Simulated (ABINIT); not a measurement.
An input for ABINIT 10.8.3 (MgH2O2 (C2)):

```
acell 3*1.0 Angstrom
rprim 
  2.757685000000 -1.585117000000 0.000000000000
  2.757685000000 1.585117000000 0.000000000000
  -0.421957000000 0.000000000000 4.872083000000
ntypat 3
znucl 12 1 8
natom 5
typat 1 2 2 3 3
xred 
  0.969525000000 0.030475000000 -0.000000000000
  0.192992000000 0.412424000000 0.592471000000
  0.587576000000 0.807008000000 0.407529000000
  0.283862000000 0.341340000000 0.784642000000
  0.658660000000 0.716138000000 0.215358000000
pp_dirpath "pseudos"
pseudos "Mg.upf, H.upf, O.upf"
ecut 38
ngkpt 4 4 2
nshiftk 1
shiftk 0 0 0
kptopt 1
chksymbreak 0
istwfk *1
occopt 1
irdwfk 1
optdriver 4
nband 63
gwcalctyp 10
ecutsigx 38
symsigma 1
nkptgw 14
kptgw 
  0.0000000000 0.0000000000 0.0000000000
  0.2500000000 0.0000000000 0.0000000000
  0.5000000000 0.0000000000 0.0000000000
  0.2500000000 0.2500000000 0.0000000000
  0.5000000000 0.2500000000 0.0000000000
  -0.2500000000 0.2500000000 0.0000000000
  0.5000000000 0.5000000000 0.0000000000
  0.0000000000 0.0000000000 0.5000000000
  0.2500000000 0.0000000000 0.5000000000
  0.5000000000 0.0000000000 0.5000000000
  0.2500000000 0.2500000000 0.5000000000
  0.5000000000 0.2500000000 0.5000000000
  -0.2500000000 0.2500000000 0.5000000000
  0.5000000000 0.5000000000 0.5000000000
bdgw 
  7 16
  7 16
  7 16
  7 16
  7 16
  7 16
  7 16
  7 16
  7 16
  7 16
  7 16
  7 16
  7 16
  7 16
ecuteps 4.8
irdscr 1
ppmodel 1
irdqps 1
indata_prefix "in"
outdata_prefix "out"
tmpdata_prefix "tmp"
```

```sh
OMP_NUM_THREADS=1 mpirun -n 8 abinit run.abi > log
```

Question: How long will it take on 8 MPI ranks of Arm Neoverse V1, shared host, and how much memory?

It took 36 s; on shared hardware allow 18 s to 72 s. Peak host memory was 2.1 GiB.

[Paths, hosts, dates, memory and timing lines, banners, echoed tables and standing remarks are left out of the program output.]

[Logs are printed without paths, hosts, clocks, repeated set-up lines and the standing remarks that a program may print on its own settings, such as how far it seeks lower states.]

[Runs of the session that timed out or met a known fault of the program may be left out.]

[Hosts, paths, dates, database ids (printed as entryN), source tags and the programs' standing remarks are cut or masked in the printed files.]

[G0W0 gaps are taken among the corrected bands and points alone; a level outside them can change the order at an edge.]

[Where the unnamed code stands beside ABINIT at settings called matched, ABINIT's density can come from a denser mesh and the files from another edition; pairs whose starting gaps differed by over 0.03 eV were left out, so agreement reads better than it is.]
